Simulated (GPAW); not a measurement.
Records of electronic-structure calculations.

```xyz
4
Lattice="3.992 0.000 0.000 -1.996 3.457 0.000 0.000 0.000 4.785" Properties=species:S:1:pos:R:3 pbc="T T T" subject="CaO (P6_3/mmc): one start, several treatments of the self-energy" method="DFT, LDA, plane waves, PAW (and 3 further levels or steps)" program="GPAW 26.7.0" settings_of_one_run="cutoff 600 eV, GPAW PAW setups 1.2.1 data release, 3×3×4 k-mesh, nbands 232" cost="6 runs, 4.1 min in all on 4 MPI ranks of Arm Neoverse V1, shared host (the runs of this entry)" notes="The cell and positions are those that the Materials Project relaxed with its own functionals (PBE, PBE+U or r2SCAN), kept fixed. This is not the form that CaO usually takes at ambient conditions. Bands and cutoff are finite, so the gap is not at the basis limit. The miss can reach some tenths of an eV and take either sign; the mesh is an error of its own. The program warns of a poor linear fit in the extrapolation of some level, so the extrapolated values are rough. The 3×3×4 mesh is coarse for this cell, which bears on the long-range parts of exchange and screening." g0w0_godby_needs_plasmon_pole="4.374 eV" one_shot_hse06="4.834 eV" g0w0_extrapolated_in_the_cutoff="4.831 eV" one_shot_hartree_fock="12.347 eV" g0w0_full_frequency_hilbert_transform="4.346 eV" known_limits="not at the basis limit; coarse k mesh"
Ca    0.000    2.305    3.589
Ca    1.996    1.152    1.196
O     0.000    2.305    1.196
O     1.996    1.152    3.589
```

[Paths, hosts, dates, memory and timing lines, banners, echoed tables and standing remarks are left out of the program output.]

[Logs are printed without paths, hosts, clocks, repeated set-up lines and the standing remarks that a program may print on its own settings, such as how far it seeks lower states.]

[Runs of the session that timed out or met a known fault of the program may be left out.]

[Hosts, paths, dates, database ids (printed as entryN), source tags and the programs' standing remarks are cut or masked in the printed files.]
